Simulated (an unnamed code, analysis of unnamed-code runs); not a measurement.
**Sn_Ca in CaO (Fm-3m), charge +1**

Aim: the structure, spin and electronic states of Sn_Ca in CaO (Fm-3m) with charge +1. The model is a cell of 64 host atoms with 1 Ca taken out and 1 Sn put in.

Calculated with the unnamed code; plane-wave PAW DFT, LDA; relaxation and single points of a defect supercell at fixed charge in a uniform background.

## (1) Set-up

The cell holds 64 atoms: 31 Ca, 32 O and 1 Sn. Cell: a = 9.416 Å, b = 9.416 Å, c = 9.416 Å, α = 90.0°, β = 90.0°, γ = 90.0°. It derives from CaO (space group Fm-3m). Nearest the centre at fractional (0.500, 0.500, 0.500): Sn57 at 0.00 Å, O63 at 2.35 Å, O62 at 2.35 Å, O61 at 2.35 Å, O31 at 2.35 Å, O46 at 2.35 Å, O53 at 2.35 Å, Ca58 at 3.33 Å. The cell carries charge +1.

As a file:

```xyz
64
Lattice="9.4158 0.0000 0.0000 0.0000 9.4158 0.0000 0.0000 0.0000 9.4158" Properties=species:S:1:pos:R:3 pbc="T T T"
Ca    0.0000    0.0000    0.0000
Ca    0.0000    2.3540    2.3540
Ca    2.3540    0.0000    2.3540
Ca    2.3540    2.3540    0.0000
O     0.0000    0.0000    2.3540
O     0.0000    2.3540    0.0000
O     2.3540    0.0000    0.0000
O     2.3540    2.3540    2.3540
Ca    0.0000    0.0000    4.7079
Ca    0.0000    2.3540    7.0619
Ca    2.3540    0.0000    7.0619
Ca    2.3540    2.3540    4.7079
O     0.0000    0.0000    7.0619
O     0.0000    2.3540    4.7079
O     2.3540    0.0000    4.7079
O     2.3540    2.3540    7.0619
Ca    0.0000    4.7079    0.0000
Ca    0.0000    7.0619    2.3540
Ca    2.3540    4.7079    2.3540
Ca    2.3540    7.0619    0.0000
O     0.0000    4.7079    2.3540
O     0.0000    7.0619    0.0000
O     2.3540    4.7079    0.0000
O     2.3540    7.0619    2.3540
Ca    0.0000    4.7079    4.7079
Ca    0.0000    7.0619    7.0619
Ca    2.3540    4.7079    7.0619
Ca    2.3540    7.0619    4.7079
O     0.0000    4.7079    7.0619
O     0.0000    7.0619    4.7079
O     2.3540    4.7079    4.7079
O     2.3540    7.0619    7.0619
Ca    4.7079    0.0000    0.0000
Ca    4.7079    2.3540    2.3540
Ca    7.0619    0.0000    2.3540
Ca    7.0619    2.3540    0.0000
O     4.7079    0.0000    2.3540
O     4.7079    2.3540    0.0000
O     7.0619    0.0000    0.0000
O     7.0619    2.3540    2.3540
Ca    4.7079    0.0000    4.7079
Ca    4.7079    2.3540    7.0619
Ca    7.0619    0.0000    7.0619
Ca    7.0619    2.3540    4.7079
O     4.7079    0.0000    7.0619
O     4.7079    2.3540    4.7079
O     7.0619    0.0000    4.7079
O     7.0619    2.3540    7.0619
Ca    4.7079    4.7079    0.0000
Ca    4.7079    7.0619    2.3540
Ca    7.0619    4.7079    2.3540
Ca    7.0619    7.0619    0.0000
O     4.7079    4.7079    2.3540
O     4.7079    7.0619    0.0000
O     7.0619    4.7079    0.0000
O     7.0619    7.0619    2.3540
Sn    4.7079    4.7079    4.7079
Ca    4.7079    7.0619    7.0619
Ca    7.0619    4.7079    7.0619
Ca    7.0619    7.0619    4.7079
O     4.7079    4.7079    7.0619
O     4.7079    7.0619    4.7079
O     7.0619    4.7079    4.7079
O     7.0619    7.0619    7.0619
```

Known beforehand: the electronic dielectric constant, 3.86, and the static one, 15.75, from a response run on this crystal (DFPT, PBEsol) at that run's own cell.

The cell's shortest repeat is 9.4 Å.

Spin is on, and the cell's moment is fixed at 1 μB.

## (2) Relaxation, LDA

Each atom starts 0.05 Å or so off its site in a random direction: a symmetric start keeps its symmetry, and would miss off-centre moves and Jahn–Teller distortions. Forces are taken at the zone centre alone. The cell holds 1 electron fewer than the neutral one, with a uniform background that keeps it neutral on the whole. The electron count is odd, so at least one spin is unpaired; this run locks the moment at 1 μB.

The input, qp1_M1.relax_smeared/input.yaml:

```yaml
crystal:
  lattice:
    - [4.70791184, 0.0, 0.0]
    - [0.0, 4.70791184, 0.0]
    - [0.0, 0.0, 4.70791184]
  atoms:
    - { symbol: Ca, position: [0.0, 0.0, 0.0] }
    - { symbol: Ca, position: [0.0, 0.5, 0.5] }
    - { symbol: Ca, position: [0.5, 0.0, 0.5] }
    - { symbol: Ca, position: [0.5, 0.5, 0.0] }
    - { symbol: O, position: [0.0, 0.0, 0.5] }
    - { symbol: O, position: [0.0, 0.5, 0.0] }
    - { symbol: O, position: [0.5, 0.0, 0.0] }
    - { symbol: O, position: [0.5, 0.5, 0.5] }
  supercell: [2, 2, 2]
  defects: [{ substitution: { at: 56, symbol: Sn } }]
total_charge: 1
basis:
  ecutwfc: 420
  xc_grid: 2
hamiltonian:
  xc: lda
kpoints:
  mp_grid: { grid: [1, 1, 1] }
magnetization:
  spin_polarized: true
  initial_magnetization: 1
  spin_locking: { lock_magnetization: hard }
scf:
  occupations: { method: fermi_dirac, width: 0.01 }
  max_iter: 100
output:
  forces: true
  charged_corrections: { epsilon: 3.86, static_epsilon: 15.75 }
relax:
  f_tol: 0.01
  max_steps: 80
  random_displacement: { amplitude: 0.05, seed: 994 }
checkpoint:
  write: "../qp1_M1.relax_smeared.run"
  compress: false
  write_wavefunctions: true
  write_every: 100000
```

On the command line:

```
$ dft run input.yaml --threads 8 --pin off --max-ram 14131MiB --backend cpu --events-out ev --progress --plain --runs-dir out
```

Numbers of over 12 decimals in the logs are rounded to 6 here.

The program printed:

```text
[... repeated set-up lines and file paths are left out, and long positions are rounded to six places ...]
Engine: dft, aarch64-unknown-linux-gnu
Pseudopotentials: kind: paw
Pseudopotential: Ca, paw, valence charge 10, recommended cutoff 420 eV (normal), Ca.paw
Pseudopotential: O, paw, valence charge 6, recommended cutoff 420 eV (normal), O.paw
Pseudopotential: Sn, paw, valence charge 14, recommended cutoff 420 eV (normal), Sn.paw
Functional definition: SPW92
  exchange = slater_x
  correlation = pw_c
Crystal: 64 atoms, lattice volume = 834.786 Å³
Basis set: ecut = 420 eV, 16279 PW (Γ), exchange–correlation on 128×128×128 points (8 copies of the dense FFT grid, shifted against one another)
Bands: 322, of which v1, the nominal top of the filled ones, is band 258 counted from 1 (257 counted from 0)
Symmetry: 1 space group operations
k-points: 1
Non-local potential: Ca, projectors of the file, l = 0: 3, l = 1: 2, l = 2: 2
Non-local potential: O, projectors of the file, l = 0: 2, l = 1: 2, l = 2: 1
Non-local potential: Sn, projectors of the file, l = 0: 2, l = 1: 2, l = 2: 2, l = 3: 2
PAW form: soft (Blöchl's): semilocal exchange-correlation on the pseudo side does not see the compensation charge
PAW frozen core: Ca, regenerated for the run's functional, and the local potential with it (the file was generated under x = pbe(κ = 0.804, μ = 0.219515), c = pbe(β = 0.066725))
PAW frozen core: O, regenerated for the run's functional, and the local potential with it (the file was generated under x = pbe(κ = 0.804, μ = 0.219515), c = pbe(β = 0.066725))
PAW frozen core: Sn, regenerated for the run's functional, and the local potential with it (the file was generated under x = pbe(κ = 0.804, μ = 0.219515), c = pbe(β = 0.066725))
PAW one-centre angular grid: Ca, 110 points (default); XC on 64 Gauss nodes
PAW one-centre angular grid: O, 110 points (default); XC on 64 Gauss nodes
PAW one-centre angular grid: Sn, 590 points (default); XC on 64 Gauss nodes
Initial density: superposition of atomic densities (chi_scale 0.1, normalization cell, long waves kept (reshape's long-wave potential 0.34 eV rms))
Starting moments: Σ|m| = 1 μB on 64 of 64 sites
Initial wavefunctions: pseudopotential atomic-orbital guess
Functional: x = slater, c = lda
SCF iter   1: F=—  HF=-78752.360985 eV  |F-HF|=—  |Δ(HF+E_count)|=         —  Δρ=5.36e-2 (↑5.36e-2 ↓5.28e-2)  dr2=1.23e2  dr2_m=8.20e-3  M=1.000 μB ∫|m|=1.002 μB  β_m=0.30  ethr=3.10e-3  ⟨swp⟩=9.0  Hψ=3103  notcnv=0  defer=50
preconditioner: auto → Resta (q_TF=auto, 2.517 Å⁻¹)  ε∞=3.7  [insulator: Δε(μ)=1.420 eV  Ē_g=16.620 eV  σ=0.010 eV  W_gap=0.50  n_scr=250 (ndim 8)  ℏωp=27.4 eV  f_vac=0.000  D(μ)=60.90/eV (n_scr^D=690)  ε∞_Penn≈3.7]
spin=Collinear: Resta preconditioning applied to the charge; magnetization (m = ρ↑ − ρ↓) channel mixes plain (no charge-response kernel on spin).
SCF iter   2: F=—  HF=-78727.662829 eV  |F-HF|=—  |Δ(HF+E_count)|=    2.47e1  Δρ=2.10e-2 (↑1.95e-2 ↓2.10e-2)  dr2=2.21e1  dr2_m=5.77e-2  M=1.000 μB ∫|m|=1.053 μB  β_m=0.37  ethr=3.10e-3  ⟨swp⟩=4.0  Hψ=1356  notcnv=0  defer=116
SCF iter   3: F=—  HF=-78722.555852 eV  |F-HF|=—  |Δ(HF+E_count)|=    5.11e0  Δρ=1.14e-2 (↑1.03e-2 ↓1.14e-2)  dr2=5.71e0  dr2_m=4.69e-2  M=1.000 μB ∫|m|=1.089 μB  β_m=0.54  ethr=3.10e-3  ⟨swp⟩=2.5  Hψ=949  notcnv=0  defer=116
SCF iter   4: F=—  HF=-78721.094480 eV  |F-HF|=—  |Δ(HF+E_count)|=    1.46e0  Δρ=3.98e-3 (↑3.98e-3 ↓3.67e-3)  dr2=3.39e-1  dr2_m=2.78e-3  M=1.000 μB ∫|m|=1.102 μB  β_m=0.61  ethr=1.11e-3  ⟨swp⟩=3.5  Hψ=1285  notcnv=0  defer=116
SCF iter   5: F=—  HF=-78721.076559 eV  |F-HF|=—  |Δ(HF+E_count)|=   1.79e-2  Δρ=1.86e-3 (↑1.72e-3 ↓1.86e-3)  dr2=9.99e-2  dr2_m=4.19e-4  M=1.000 μB ∫|m|=1.110 μB  β_m=0.61  ethr=6.58e-5  ⟨swp⟩=4.0  Hψ=1121  notcnv=0  defer=116
SCF iter   6: F=—  HF=-78721.064997 eV  |F-HF|=—  |Δ(HF+E_count)|=   1.16e-2  Δρ=4.28e-4 (↑4.28e-4 ↓4.00e-4)  dr2=5.47e-3  dr2_m=2.83e-5  M=1.000 μB ∫|m|=1.114 μB  β_m=0.66  ethr=1.94e-5  ⟨swp⟩=4.0  Hψ=809  notcnv=0  defer=116
SCF iter   7: F=—  HF=-78721.065087 eV  |F-HF|=—  |Δ(HF+E_count)|=   8.99e-5  Δρ=1.73e-4 (↑1.72e-4 ↓1.73e-4)  dr2=8.04e-4  dr2_m=3.64e-6  M=1.000 μB ∫|m|=1.115 μB  β_m=0.72  ethr=1.06e-6  ⟨swp⟩=3.0  Hψ=798  notcnv=0  defer=116
SCF iter   8: F=—  HF=-78721.067459 eV  |F-HF|=—  |Δ(HF+E_count)|=   2.37e-3  Δρ=1.29e-4 (↑1.16e-4 ↓1.29e-4)  dr2=4.29e-4  dr2_m=1.51e-6  M=1.000 μB ∫|m|=1.116 μB  β_m=0.60  ethr=1.56e-7  ⟨swp⟩=2.5  Hψ=1127  notcnv=0  defer=116
SCF iter   9: F=—  HF=-78721.067383 eV  |F-HF|=—  |Δ(HF+E_count)|=   7.54e-5  Δρ=1.94e-5 (↑1.83e-5 ↓1.94e-5)  dr2=7.49e-6  dr2_m=1.48e-7  M=1.000 μB ∫|m|=1.116 μB  β_m=0.76  ethr=8.33e-8  ⟨swp⟩=2.5  Hψ=786  notcnv=0  defer=116
SCF iter  10: F=—  HF=-78721.067385 eV  |F-HF|=—  |Δ(HF+E_count)|=   1.47e-6  Δρ=1.05e-5 (↑9.44e-6 ↓1.05e-5)  dr2=2.92e-6  dr2_m=1.44e-8  M=1.000 μB ∫|m|=1.116 μB  β_m=0.68  ethr=4.85e-10  ⟨swp⟩=5.0  Hψ=1901  notcnv=0
SCF iter  11: F=-78721.067384 eV  HF=-78721.067384 eV  |F-HF|=1.57e-7  |Δ(HF+E_count)|=   4.98e-7  Δρ=2.76e-6 (↑2.76e-6 ↓2.68e-6)  dr2=2.48e-7  dr2_m=2.32e-9  M=1.000 μB ∫|m|=1.116 μB  ethr=4.85e-10  ⟨swp⟩=4.5  Hψ=1553  notcnv=0
SCF 1 converged in 11 iterations: F = -78721.067384 eV  dr2 = 2.48e-7
  greatest PAW one-centre occupation: 0.996 electrons in one spin orbital (limit 2), on the Ca atom at site 40 (counted from 0), in its partial waves of l = 0
relax step   1: F+E_penalty+E_count = -78721.06738417 eV  Δ(F+E_penalty+E_count) = +0.000e0 eV  max|allowed force component| = 1.017e0 eV/Å  Δτ_max = 0.0000 Å  (11 SCF iters, dr2 threshold 2.50e-6 eV, accepted)
[... the SCF cycles and remarks between the steps are left out from here to the last step ...]
relax step   2: F+E_penalty+E_count = -78721.50648952 eV  Δ(F+E_penalty+E_count) = -4.391e-1 eV  max|allowed force component| = 7.549e-1 eV/Å  Δτ_max = 0.1240 Å  (7 SCF iters, dr2 threshold 6.47e-5 eV, accepted)
relax step   3: F+E_penalty+E_count = -78722.04857302 eV  Δ(F+E_penalty+E_count) = -5.421e-1 eV  max|allowed force component| = 1.681e-1 eV/Å  Δτ_max = 0.0713 Å  (6 SCF iters, dr2 threshold 3.56e-5 eV, accepted)
relax step   4: F+E_penalty+E_count = -78722.05913466 eV  Δ(F+E_penalty+E_count) = -1.056e-2 eV  max|allowed force component| = 5.087e-3 eV/Å  Δτ_max = 0.0292 Å  (7 SCF iters, dr2 threshold 1.77e-6 eV, accepted)
iter 1 solved again at ethr=7.48e-12 eV; its pass at ethr=3.10e-3 eV (dr2=3.85e-8 eV) is discarded
SCF iter   1: F=—  HF=-78722.059135 eV  |F-HF|=—  |Δ(HF+E_count)|=         —  Δρ=1.42e-6 (↑1.15e-6 ↓1.42e-6)  dr2=3.70e-8  dr2_m=1.04e-9  M=1.000 μB ∫|m|=1.109 μB  β_m=0.30  ethr=7.48e-12  ⟨swp⟩=1.0  Hψ=1792  notcnv=0  defer=116
iter 2 did not close the SCF: its close was put off for a magnetic moment that had not settled (scf_convergence_deferred on its scf_iter line)
SCF iter   2: F=-78722.059135 eV  HF=-78722.059135 eV  |F-HF|=1.76e-9  |Δ(HF+E_count)|=   4.22e-9  Δρ=8.19e-7 (↑6.14e-7 ↓8.19e-7)  dr2=1.06e-8  dr2_m=6.00e-10  M=1.000 μB ∫|m|=1.109 μB  β_m=0.42  ethr=7.18e-12  ⟨swp⟩=3.0  Hψ=1132  notcnv=0
SCF iter   3: F=-78722.059135 eV  HF=-78722.059135 eV  |F-HF|=3.64e-10  |Δ(HF+E_count)|=  3.20e-10  Δρ=4.00e-7 (↑3.27e-7 ↓4.00e-7)  dr2=3.24e-9  dr2_m=1.78e-10  M=1.000 μB ∫|m|=1.109 μB  ethr=2.06e-12  ⟨swp⟩=1.0  Hψ=1410  notcnv=0
SCF 5 converged in 3 iterations: F = -78722.059135 eV  dr2 = 3.24e-9
relax step   5: F+E_penalty+E_count = -78722.05913468 eV  Δ(F+E_penalty+E_count) = -1.660e-8 eV  max|allowed force component| = 5.077e-3 eV/Å  Δτ_max = 0.0000 Å  (3 SCF iters, accepted)
NSCF: frozen V_eff on 1 k-points
the band table was solved once a step of the walk had ended and its energy, with any forces and stress, was formed, with the checks that follow a solve (2600 applications of the Hamiltonian). They found nothing against the state; [...]
SCF converged after 3 iterations
Magnetization: 1.0000 μB (258.0000 up, 257.0000 down)
Absolute magnetization: 1.0603 μB (∫|ρ↑−ρ↓|, with the PAW one-centre terms)
Spin contamination: 0.0005 ħ² per cell (⟨S²⟩ above its minimum at these occupations)
Per-site moments (μB) at R_I (Å): [(1.364960040421709e-5, 0.973016), (4.094808163038269e-5, 0.968495), (4.09478328287555e-5, 0.968449), [... 61 left out ...]
Free energy (F): -78722.059135 eV
Harris-Foulkes:  -78722.059135 eV  (|F-HF|=3.64e-10)
Internal energy: -78722.059135 eV  (E = F + TS)
E sigma→0 (E₀):  -78722.059135 eV
Fermi energy:    10.213215 (↑ 10.853888, ↓ 9.257223) eV
--- Per-component energies (eV) ---
  E_band       = -2866.435712
  E_kinetic    = 14486.566966
  E_local      = -27656.623928  (includes V_loc(G=0)·N_el)
  E_nonlocal   = 3648.113811
  E_hartree    = 9339.371805
  E_xc         = -6960.642103
  E_vxc        = -8444.370223  (∫ρ·V_xc dr)
  E_paw        = -34009.816781  (= ΣΔE_a)
  E_vpaw       = -3578.945389  (= ΣTr[D̂ρ^β])
  E_aug_tail   = 0.079610  (compensation charges beyond the density's cutoff)
  E_ewald      = -37581.413039
  E_core_change = 12.304525  (= ΣΔE_core)
  E_smearing   = -0.000000  (= −TS)
  E_closure    = -0.000000  (closes the sum)
  E_deformation_potential = 20.417463  (in the stress; not in F)
  Σ components = -78722.059135   (vs F -78722.059135, Δ=0.00e0)
--- Forces (eV/Å), atoms counted from 1 ---
  atom   1  Ca     0.00034018    -0.00102430     0.00061045
  atom   2  Ca     0.00107484    -0.00103978     0.00096648
  [... 9 atoms left out ...]
  atom  12  Ca     0.00385346     0.00388597     0.00030632
  [... 18 atoms left out ...]
  atom  31  O     -0.00352275     0.00033179     0.00032033
  [... 2 atoms left out ...]
  atom  34  Ca     0.00134860     0.00233908     0.00399092
  [... 7 atoms left out ...]
  atom  42  Ca     0.00042981     0.00335370    -0.00269768
  [... 3 atoms left out ...]
  atom  46  O     -0.00003818    -0.00011937    -0.00011806
  [... 6 atoms left out ...]
  atom  53  O     -0.00002395    -0.00006144    -0.00154201
  [... 3 atoms left out ...]
  atom  57  Sn     0.00097539    -0.00029654    -0.00040178
  [... 3 atoms left out ...]
  atom  61  O      0.00021611    -0.00018987     0.00195119
  atom  62  O     -0.00019944     0.00268710    -0.00008091
  atom  63  O      0.00124558    -0.00049383    -0.00003228
  [... 1 atom left out ...]
  max |Σ_I F_I| component: 1.26e-5 eV/Å
--- Charged-cell corrections in eV (Makov–Payne, q = +1.000 e, ε = 15.750) ---
  F (periodic)     = -78722.059135  (uncorrected; the corrections below are reported, never added to it)
  E_corr1          = +0.137749  (monopole, q²α_M/2εL)
  F Makov-Payne    = -78721.921386  (F + E_corr1; no measured alignment; for a localised charge, not one spread in a band: unchecked)
  no potential alignment in this run, which stands beside a crystal: run the host's input off dft write-host-input, and read the two finished runs by dft place-levels (neither reads a slab, a wire or a sheet, whose cell leaves a vacuum)
--- Band table (eV) ---
  k-point 0 ↑: bands = ["-28.8434", "-28.8180", "-28.8177", "-28.7378", [... 314 left out ...] "16.1060", "16.1061", "16.1062", "16.1367"]
  k-point 0 ↓: bands = ["-28.8329", "-28.8034", "-28.8032", "-28.7331", [... 314 left out ...] "16.1293", "16.1294", "16.1295", "16.1448"]
--- Relaxed structure (5 steps of the walk, 5 accepted, 0 SCFs on fresh bases) ---
  F+E_penalty+E_count = -78722.05913468 eV   max|allowed force component| = 5.077e-3 eV/Å
  atoms:
    - { symbol: Ca, position: [-0.000772, -0.000199, -0.000287] }
    - { symbol: Ca, position: [-0.000782, 0.249187, 0.249103] }
    [... 9 atoms left out ...]
    - { symbol: Ca, position: [0.247317, 0.247828, 0.499722] }
    [... 18 atoms left out ...]
    - { symbol: O, position: [0.254671, 0.499768, 0.499728] }
    [... 2 atoms left out ...]
    - { symbol: Ca, position: [0.499208, 0.247870, 0.247817] }
    [... 7 atoms left out ...]
    - { symbol: Ca, position: [0.499227, 0.247842, 0.751628] }
    [... 3 atoms left out ...]
    - { symbol: O, position: [0.499238, 0.254949, 0.499739] }
    [... 6 atoms left out ...]
    - { symbol: O, position: [0.499236, 0.499779, 0.255028] }
    [... 3 atoms left out ...]
    - { symbol: Sn, position: [0.499201, 0.499801, 0.499731] }
    [... 3 atoms left out ...]
    - { symbol: O, position: [0.499236, 0.499772, 0.744425] }
    - { symbol: O, position: [0.499238, 0.744362, 0.499735] }
    - { symbol: O, position: [0.744039, 0.499779, 0.499734] }
    [... 1 atom left out ...]
```

Run time: 36 s. Hardware: 8 threads of Arm Neoverse V1, shared host; peak memory 1.8 GiB.

Step by step:

```
step  energy less that of the first step (eV)  largest force component (eV/Å)
   1                                   0.0000                          1.0171
   2                                  -0.4391                          0.7549
   3                                  -0.9812                          0.1681
   4                                  -0.9918                          0.0051
   5                                  -0.9918                          0.0051
```

The atoms that moved most (Å, from the sites as typed, ahead of the random displacement, the mean shift of all atoms taken out):

```
atom      dx      dy      dz  length
 O31   0.051   0.000   0.000   0.051
 O62   0.000  -0.051   0.000   0.051
 O61   0.000   0.000  -0.050   0.050
 O53   0.000   0.000   0.050   0.050
 O63  -0.049   0.000   0.000   0.049
 O46   0.000   0.049   0.000   0.049
Ca28  -0.018   0.018   0.000   0.026
Ca50   0.000   0.018  -0.018   0.026
```

The largest force component ends at 0.0051 eV/Å, within the tolerance of 0.01 eV/Å. The energy fell by 0.99 eV, counted from the randomly displaced start.

Neighbours of Sn57 at the end:

```
atom  distance (Å)
 O31         2.302
 O62         2.303
 O61         2.304
 O53         2.304
 O63         2.305
 O46         2.305
Ca27         3.354
Ca58         3.354
Ca28         3.355
Ca34         3.355
Ca19         3.355
Ca60         3.355
Ca42         3.355
Ca12         3.355
Ca44         3.355
Ca51         3.355
```

[end of part 1 of 2]

[Logs are printed without paths, hosts, clocks, repeated set-up lines and the standing remarks that a program may print on its own settings, such as how far it seeks lower states.]

[Hosts, paths, dates, database ids (printed as entryN), source tags and the programs' standing remarks are cut or masked in the printed files.]

[A defect's name tells the site on which it was built; relaxed atoms can leave that site.]

[For some hosts the program warned that the k-mesh of the response run may be too coarse for force constants and the static dielectric constant; such warnings are not shown here.]
